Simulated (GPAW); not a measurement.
## Li2HN (Imm2): G0W0 on several meshes in GPAW

Wanted: mesh dependence and cost of G0W0 for Li2HN (Imm2).

Calculated with GPAW 26.7.0; LDA and many-body steps on it, plane waves.

### 1. The starting structure

Symmetry: Imm2, No. 44, orthorhombic system. The conventional cell has a = 3.546 Å, b = 5.415 Å, c = 3.455 Å, α = 90.00°, β = 90.00°, γ = 90.00°. Nearest to Li lie 1 H at 1.82 Å and 3 N at 2.11 to 2.14 Å. Nearest to H lie 1 N at 1.03 Å and 2 Li at 1.82 Å. Nearest to N lie 1 H at 1.03 Å and 6 Li at 2.11 to 2.14 Å. Farther neighbours and most contacts between anions are not listed.

Structure file:

```
Li H N
1.0
    -1.77320    2.70738    1.72757
     1.77319   -2.70737    1.72757
     1.77320    2.70738   -1.72757
Li H N
2 1 1
Direct
  0.80591 0.52204 0.28387
  0.23816 0.52204 0.71613
  0.23749 0.23749 0.00000
  0.93844 0.93844 0.00000
```

The cell and positions are those that the Materials Project relaxed with its own functionals (PBE, PBE+U or r2SCAN), kept fixed.

### 2. Empty states on the mesh, 4×4×4 mesh, 121 bands

This step: GPAW 26.7.0; DFT, LDA, plane waves, PAW.

The sums over transitions need many empty states on a uniform mesh; this step solves for them.

Input file run.py:

```python
import json
import numpy as np
from gpaw.mpi import world
from gpaw import GPAW

calc = GPAW('gs.gpw').fixed_density(kpts={'size': (4, 4, 4), 'gamma': True},
    parallel={'domain': 1, 'band': 1},
    txt='nscf.txt')
calc.diagonalize_full_hamiltonian(nbands=121)
calc.write('full.gpw', mode='all')
res = {}
kpts = calc.get_ibz_k_points()
res['kpts'] = kpts
res['eigenvalues'] = [calc.get_eigenvalues(kpt=k) for k in range(len(kpts))]
res['n_electrons'] = calc.get_number_of_electrons()

if world.rank == 0:
    with open('result.json', 'w') as f:
        json.dump(res, f, default=lambda x: x.tolist())
```

The run is started by

```console
$ mpirun -n 4 gpaw python run.py
```

Numbers of over 12 decimals in the logs are rounded to 6 here.

The log of the run:

```text
Diagonalizing LCAO Hamiltonian
Converting LCAO to pw mode
convergence criteria:
- Maximum integral of absolute [eigenst]ate change: 4e-08 eV^2 / valence electron
maximum number of iterations: 100

SCF iterations
|iter     |     time |      energy | eigst |  dens |
|iter:   1|  |             | +1.24 |       |
|iter:   2|  |             | -1.06 |       |
|iter:   3|  |             | -2.75 |       |
|iter:   4|  |             | -4.54 |       |
|iter:   5|  |             | -5.99 |       |
|iter:   6|  |             | -7.57c|       |
SCF steps: 6
  __  _  _
 | _ |_)|_||  |
 |__||  | ||/\| - 26.7.0

Input parameters:
  mode=PW(ecut=600.0),
  convergence={'density': 1e-06, 'bands': -3},
  gpts=array([21, 21, 21]),
  kpts=MonkhorstPack(size=(4, 4, 4), gamma=True),
  maxiter=100,
  nbands=12,
  occupations=Occupations(name='fermi-dirac', width=0.001, fixmagmom=False),
  parallel={'domain': 1, 'band': 1},
  xc=XC(name='LDA')
Matrix size: 1112x1112
# Writing to full.gpw (mode='all')
  [... matrices ...]

timing:  # [seconds]
  Total: 6.815  # ━━━━━━━━━━━━━━━━━━━━━━━━━━━━━━━━━━━━━━━━━━━━━━━━━━━━━━━━━━━
```

It took 9.8 s on 4 MPI ranks of Arm Neoverse V2, shared host; peak memory 1.1 GiB.

This step gave:

| Quantity | Value |
| --- | --- |
| gap | 2.641 eV |
| k of the valence top | 0, 0, 0 |
| k of the conduction bottom | 0.5, 0.5, 0.5 |
| least direct gap | 2.817 eV |
| k points computed | 18 |
| lowest point of the top converged band, above the valence top | 122.3728 eV |

On this mesh the gap is 2.641 eV.

### 3. 4×4×4

G0W0 replaces the xc potential by the self-energy, built once from these orbitals. Only a window of levels is corrected, while the sums run over the empty bands that the input names.

This step: G0W0 on LDA, plane waves, PAW.

Input file run.py:

```python
import json
import numpy as np
from gpaw.mpi import world
from gpaw.response.g0w0 import G0W0

gw = G0W0('full.gpw',
    filename='gw',
    kpts=[0, 17],
    bands=(2, 6),
    ecut=39,
    nbands=18,
    integrate_gamma='WS',
    ppa=True)
gw.calculate()
res = {mode: {k: v for k, v in r.items() if k != 'sigma_eskwn'}
       for mode, r in gw.all_results.items()}

if world.rank == 0:
    with open('result.json', 'w') as f:
        json.dump(res, f, default=lambda x: x.tolist())
```

The run is started by

```console
$ mpirun -n 4 gpaw python run.py
```

The log of the run:

```text
Using integrator: PointIntegrator
FrequencyGridDescriptor(from 0.000+0.000j to 0.000+27.211j eV, 2 points)
Nonperiodic BCs:  [False False False]
Using integrator: PointIntegrator
FrequencyGridDescriptor(from 0.000+0.000j to 0.000+27.211j eV, 2 points)
Nonperiodic BCs:  [False False False]
  ___  _ _ _
 |   || | | |
 | | || | | |
 |__ ||_____|
 |___|

BZ k-points: Symmetries present (total): 4

  [... matrices ...]
64 k-points: 4 x 4 x 4 Monkhorst-Pack grid + [1/8,1/8,1/8]
18 k-points in the irreducible part of the Brillouin zone
       k-points in crystal coordinates                weights
   0:     0.00000000    0.00000000    0.00000000          1/64
   1:     0.25000000   -0.25000000   -0.25000000          2/64
   2:     0.25000000   -0.25000000    0.00000000          4/64
   3:     0.25000000   -0.25000000    0.25000000          2/64
   4:     0.25000000    0.00000000   -0.25000000          4/64
   5:     0.25000000    0.00000000    0.00000000          4/64
   6:     0.25000000    0.25000000   -0.25000000          2/64
   7:     0.25000000    0.25000000    0.25000000          2/64
   8:     0.50000000    0.00000000    0.00000000          2/64
   9:     0.50000000    0.00000000    0.25000000          8/64
          ...
  17:     0.50000000    0.50000000    0.50000000          1/64

Distributing spins, k-points and bands (1 x 2 x 4) over 4 processes
Number of blocks: 1

Quasi particle states:
k-points (IBZ indices): [0, 17]
Band range: (2, 6)
  [... matrices ...]
Computational parameters:
Plane wave cut-off: 39 eV
Number of bands: 18
Coulomb cutoff: None
Broadening: 0.1 eV

fxc modes: GW
Kernel: RPA
Using Godby-Needs plasmon-pole approximation:
  Fitting energy: i*E0, E0 = 1.000 Hartree
Summing all q:

Calculating screened Coulomb potential
No Coulomb truncation
FrequencyGridDescriptor(from 0.000+0.000j to 0.000+27.211j eV, 2 points)
Removing empty qpoint cache files...

Calculating chi0 body with:
    Ground state adapter containing:
    Number of spins: 1
    Number of kpoints: 64
    Number of irreducible kpoints: 18
    Number of completely occupied states: 4
    Number of partially occupied states: 4
    Occupied states memory: 0.565247 M / cpu

    Linear response parametrization:
    q_c: [0.0, 0.0, 0.0]
    Number of frequency points: 2
    Planewave cutoff: 39.0
    Number of bands: 18
    Number of planewaves: 15
    Broadening (eta): 1e-06
    comm.size: 4
    kncomm.size: 4
    blockcomm.size: 1

    Memory estimate of potentially large arrays:
        chi0_wGG: 0.00686646 M / cpu
Integrating chi0 body.

Symmetries of q_c:
    Direct symmetries (Uq -> q): 4
    Indirect symmetries (TUq -> q): 4
In total 8 allowed symmetries.

  [... matrices ...]
18 groups of equivalent kpoints. 71.875% reduction.

Integral kind: response function
Integrating chi0 head and wings.

Symmetries of q_c:
    Direct symmetries (Uq -> q): 4
    Indirect symmetries (TUq -> q): 4
In total 8 allowed symmetries.

  [... matrices ...]
18 groups of equivalent kpoints. 71.875% reduction.

Integral kind: response function wings

Calculating chi0 body with:
    Ground state adapter containing:
    Number of spins: 1
    Number of kpoints: 64
    Number of irreducible kpoints: 18
    Number of completely occupied states: 4
    Number of partially occupied states: 4
    Occupied states memory: 0.565247 M / cpu

    Linear response parametrization:
[... the further q-points ...]

Results:
f:      Occupation numbers
eps:     KS-eigenvalues [eV]
vxc:     KS vxc [eV]
exx:     Exact exchange [eV]
sigma:   Self-energies [eV]
dsigma:  Self-energy derivatives
Z:       Renormalization factors
qp:      QP-energies [eV]

k-point 0 (0): (0.000, 0.000, 0.000)                GW
band       f     eps     vxc     exx   sigma  dsigma       Z      qp
                                                                   GW
   2   1.000   1.488 -16.703 -20.425   3.496  -0.269   0.788   1.310
   3   1.000   1.522 -16.704 -20.591   3.630  -0.271   0.787   1.319
   4   0.000   4.339 -11.528  -6.910  -3.137  -0.210   0.826   5.562
   5   0.000   8.494  -9.980  -4.517  -3.206  -0.202   0.832  10.372

k-point 1 (17): (0.500, 0.500, 0.500)                GW
band       f     eps     vxc     exx   sigma  dsigma       Z      qp
                                                                   GW
   2   1.000  -0.544 -14.335 -18.977   3.574  -0.283   0.779  -1.376
   3   1.000   0.192 -14.833 -19.060   3.617  -0.279   0.782  -0.285
   4   0.000   4.163  -9.620  -4.947  -3.053  -0.200   0.833   5.513
   5   0.000   9.917 -11.087  -5.369  -3.469  -0.221   0.819  11.759
```

Run time: 6.9 s. Hardware: 4 MPI ranks; peak memory 0.85 GiB; 27 s of CPU time.

Numbers from this step:

| Property | Result |
| --- | --- |
| G0W0 gap on the points computed | 4.194 eV |
| least direct G0W0 gap on the computed points | 4.243 eV |
| Z at the valence top | 0.7870 |
| Z at the conduction bottom | 0.8334 |
| starting gap on the mesh | 2.641 eV |
| k of the valence top | 0, 0, 0 |
| k of the conduction bottom | 0.5, 0.5, 0.5 |

The gap on the mesh goes from 2.64 eV to 4.19 eV, a correction of +1.55 eV.

### 4. Empty states on the mesh, 6×6×6 mesh, 28 bands

This step: DFT, LDA, plane waves, PAW.

Input file run.py:

```python
import json
import numpy as np
from gpaw.mpi import world
from gpaw import GPAW

calc = GPAW('gs.gpw').fixed_density(kpts={'size': (6, 6, 6), 'gamma': True},
    nbands=34,
    convergence={'bands': 28},
    txt='nscf.txt')
calc.write('full.gpw', mode='all')
res = {}
kpts = calc.get_ibz_k_points()
res['kpts'] = kpts
res['eigenvalues'] = [calc.get_eigenvalues(kpt=k) for k in range(len(kpts))]
res['n_electrons'] = calc.get_number_of_electrons()

if world.rank == 0:
    with open('result.json', 'w') as f:
        json.dump(res, f, default=lambda x: x.tolist())
```

The run is started by

```console
$ mpirun -n 4 gpaw python run.py
```

The log of the run:

```text
Diagonalizing LCAO Hamiltonian
Converting LCAO to pw mode
convergence criteria:
- Maximum integral of absolute [eigenst]ate change: 4e-08 eV^2 / valence electron
maximum number of iterations: 100

SCF iterations
|iter     |     time |      energy | eigst |  dens |
|iter:   1|  |             | +3.56 |       |
|iter:   2|  |             | +1.91 |       |
|iter:   3|  |             | +0.05 |       |
[...]
|iter:   9|  |             | -6.46 |       |
|iter:  10|  |             | -7.10 |       |
|iter:  11|  |             | -7.74c|       |
SCF steps: 11
  __  _  _
 | _ |_)|_||  |
 |__||  | ||/\| - 26.7.0

Input parameters:
  mode=PW(ecut=600.0),
  convergence={'bands': 28},
  gpts=array([21, 21, 21]),
  kpts=MonkhorstPack(size=(6, 6, 6), gamma=True),
  maxiter=100,
  nbands=34,
  occupations=Occupations(name='fermi-dirac', width=0.001, fixmagmom=False),
  parallel={},
  xc=XC(name='LDA')
# Writing to full.gpw (mode='all')
  [... matrices ...]

timing:  # [seconds]
  Total: 0.043  # ━━━━━━━━━━━━━━━━━━━━━━━━━━━━━━━━━━━━━━━━━━━━━━━━━━━━━━━━━━━
```

The job ended after 10 s (4 MPI ranks; peak memory 0.68 GiB).

This step gave:

```
gap                                                           : 2.641 eV
k of the valence top                                          : 0, 0, 0
k of the conduction bottom                                    : 0.5, 0.5, 0.5
least direct gap                                              : 2.817 eV
k points computed                                             : 46
lowest point of the top converged band, above the valence top : 39.22 eV
```

On this mesh the gap is 2.641 eV.

### 5. 6×6×6

This step: G0W0 on LDA, plane waves, PAW.

Input file run.py:

```python
import json
import numpy as np
from gpaw.mpi import world
from gpaw.response.g0w0 import G0W0

gw = G0W0('full.gpw',
    filename='gw',
    kpts=[0, 45],
    bands=(2, 6),
    ecut=39,
    nbands=18,
    integrate_gamma='WS',
    ppa=True)
gw.calculate()
res = {mode: {k: v for k, v in r.items() if k != 'sigma_eskwn'}
       for mode, r in gw.all_results.items()}

if world.rank == 0:
    with open('result.json', 'w') as f:
        json.dump(res, f, default=lambda x: x.tolist())
```

The run is started by

```console
$ mpirun -n 4 gpaw python run.py
```

The log of the run:

```text
Using integrator: PointIntegrator
FrequencyGridDescriptor(from 0.000+0.000j to 0.000+27.211j eV, 2 points)
Nonperiodic BCs:  [False False False]
Using integrator: PointIntegrator
FrequencyGridDescriptor(from 0.000+0.000j to 0.000+27.211j eV, 2 points)
Nonperiodic BCs:  [False False False]
  ___  _ _ _
 |   || | | |
 | | || | | |
 |__ ||_____|
 |___|

BZ k-points: Symmetries present (total): 4

  [... matrices ...]
216 k-points: 6 x 6 x 6 Monkhorst-Pack grid + [1/12,1/12,1/12]
46 k-points in the irreducible part of the Brillouin zone
       k-points in crystal coordinates                weights
   0:     0.00000000    0.00000000    0.00000000          1/216
   1:     0.16666667   -0.16666667   -0.16666667          2/216
   2:     0.16666667   -0.16666667    0.00000000          4/216
[...]
9:     0.33333333   -0.33333333    0.00000000          4/216
          ...
  45:     0.50000000    0.50000000    0.50000000          1/216

Distributing spins, k-points and bands (1 x 2 x 4) over 4 processes
Number of blocks: 1

Quasi particle states:
k-points (IBZ indices): [0, 45]
Band range: (2, 6)
  [... matrices ...]
Computational parameters:
Plane wave cut-off: 39 eV
Number of bands: 18
Coulomb cutoff: None
Broadening: 0.1 eV

fxc modes: GW
Kernel: RPA
Using Godby-Needs plasmon-pole approximation:
  Fitting energy: i*E0, E0 = 1.000 Hartree
Summing all q:

Calculating screened Coulomb potential
No Coulomb truncation
FrequencyGridDescriptor(from 0.000+0.000j to 0.000+27.211j eV, 2 points)
Removing empty qpoint cache files...

Calculating chi0 body with:
    Ground state adapter containing:
    Number of spins: 1
    Number of kpoints: 216
    Number of irreducible kpoints: 46
    Number of completely occupied states: 4
[...]
q_c: [1.3877787807814457e-17, 1.3877787807814457e-17, 1.3877787807814457e-17]
    Number of frequency points: 2
    Planewave cutoff: 39.0
    Number of bands: 18
    Number of planewaves: 15
    Broadening (eta): 1e-06
    comm.size: 4
    kncomm.size: 4
    blockcomm.size: 1

    Memory estimate of potentially large arrays:
        chi0_wGG: 0.00686646 M / cpu
Integrating chi0 body.

Symmetries of q_c:
    Direct symmetries (Uq -> q): 4
    Indirect symmetries (TUq -> q): 4
In total 8 allowed symmetries.

  [... matrices ...]
46 groups of equivalent kpoints. 78.703704% reduction.

Integral kind: response function
Integrating chi0 head and wings.

Symmetries of q_c:
    Direct symmetries (Uq -> q): 4
    Indirect symmetries (TUq -> q): 4
In total 8 allowed symmetries.

  [... matrices ...]
46 groups of equivalent kpoints. 78.703704% reduction.

Integral kind: response function wings

Calculating chi0 body with:
    Ground state adapter containing:
    Number of spins: 1
    Number of kpoints: 216
    Number of irreducible kpoints: 46
    Number of completely occupied states: 4
    Number of partially occupied states: 4
[... the further q-points ...]

Results:
f:      Occupation numbers
eps:     KS-eigenvalues [eV]
vxc:     KS vxc [eV]
exx:     Exact exchange [eV]
sigma:   Self-energies [eV]
dsigma:  Self-energy derivatives
Z:       Renormalization factors
qp:      QP-energies [eV]

k-point 0 (0): (0.000, 0.000, 0.000)                GW
band       f     eps     vxc     exx   sigma  dsigma       Z      qp
                                                                   GW
   2   1.000   1.488 -16.703 -20.388   3.474  -0.269   0.788   1.322
   3   1.000   1.522 -16.704 -20.554   3.602  -0.271   0.787   1.326
   4   0.000   4.339 -11.528  -6.968  -3.090  -0.209   0.827   5.555
[...]
k-point 1 (45): (0.500, 0.500, 0.500)                GW
band       f     eps     vxc     exx   sigma  dsigma       Z      qp
                                                                   GW
[...]
4   0.000   4.163  -9.620  -4.981  -3.021  -0.199   0.834   5.512
   5   0.000   9.917 -11.087  -5.378  -3.461  -0.220   0.819  11.760
```

Wall time 32 s (4 MPI ranks); peak memory 0.86 GiB; 2.1 min of CPU time.

Numbers from this step:

```
G0W0 gap on the points computed              : 4.186 eV
least direct G0W0 gap on the computed points : 4.229 eV
Z at the valence top                         : 0.7869
Z at the conduction bottom                   : 0.8342
starting gap on the mesh                     : 2.641 eV
k of the valence top                         : 0, 0, 0
k of the conduction bottom                   : 0.5, 0.5, 0.5
```

Against G0W0 in GPAW (4×4×4 mesh, 18 bands, screening to 39 eV, Godby-Needs plasmon pole), the gap moves by −0.008 eV.

### 6. The runs together

Times are wall times on 4 MPI ranks of Arm Neoverse V2, shared host, good to a factor of about two.

```csv
run,mesh,bands,screening cutoff (eV),DFT gap (eV),gap on the mesh (eV),direct (eV),time
4×4×4,4×4×4,18,39,2.641,4.194,4.243,6.9 s
6×6×6,6×6×6,18,39,2.641,4.186,4.229,32 s
```

### 7. Results

| Item | Value |
| --- | --- |
| 4×4×4 | 4.194 eV |
| 6×6×6 | 4.186 eV |
| known limits | not at the basis limit; coarse k mesh |

In words: 6×6×6: −0.008 eV against 4×4×4. Bands and cutoff are finite, so the gap is not at the basis limit. The miss can reach some tenths of an eV and take either sign; the mesh is an error of its own. These stock PAW sets were not made for GW. In the G0W0 runs levels were corrected at 2 k points alone, so a gap called «on the mesh» is the least over those, and an edge elsewhere would be missed. The 4×4×4 mesh is coarse for this cell, which bears on the long-range parts of exchange and screening. Mesh or cutoff lie under what a gap needs, so these runs test behaviour and cost; their gaps are not to be quoted.

[Paths, hosts, dates, memory and timing lines, banners, echoed tables and standing remarks are left out of the program output.]

[Logs are printed without paths, hosts, clocks, repeated set-up lines and the standing remarks that a program may print on its own settings, such as how far it seeks lower states.]

[Runs of the session that timed out or met a known fault of the program may be left out.]

[Hosts, paths, dates, database ids (printed as entryN), source tags and the programs' standing remarks are cut or masked in the printed files.]
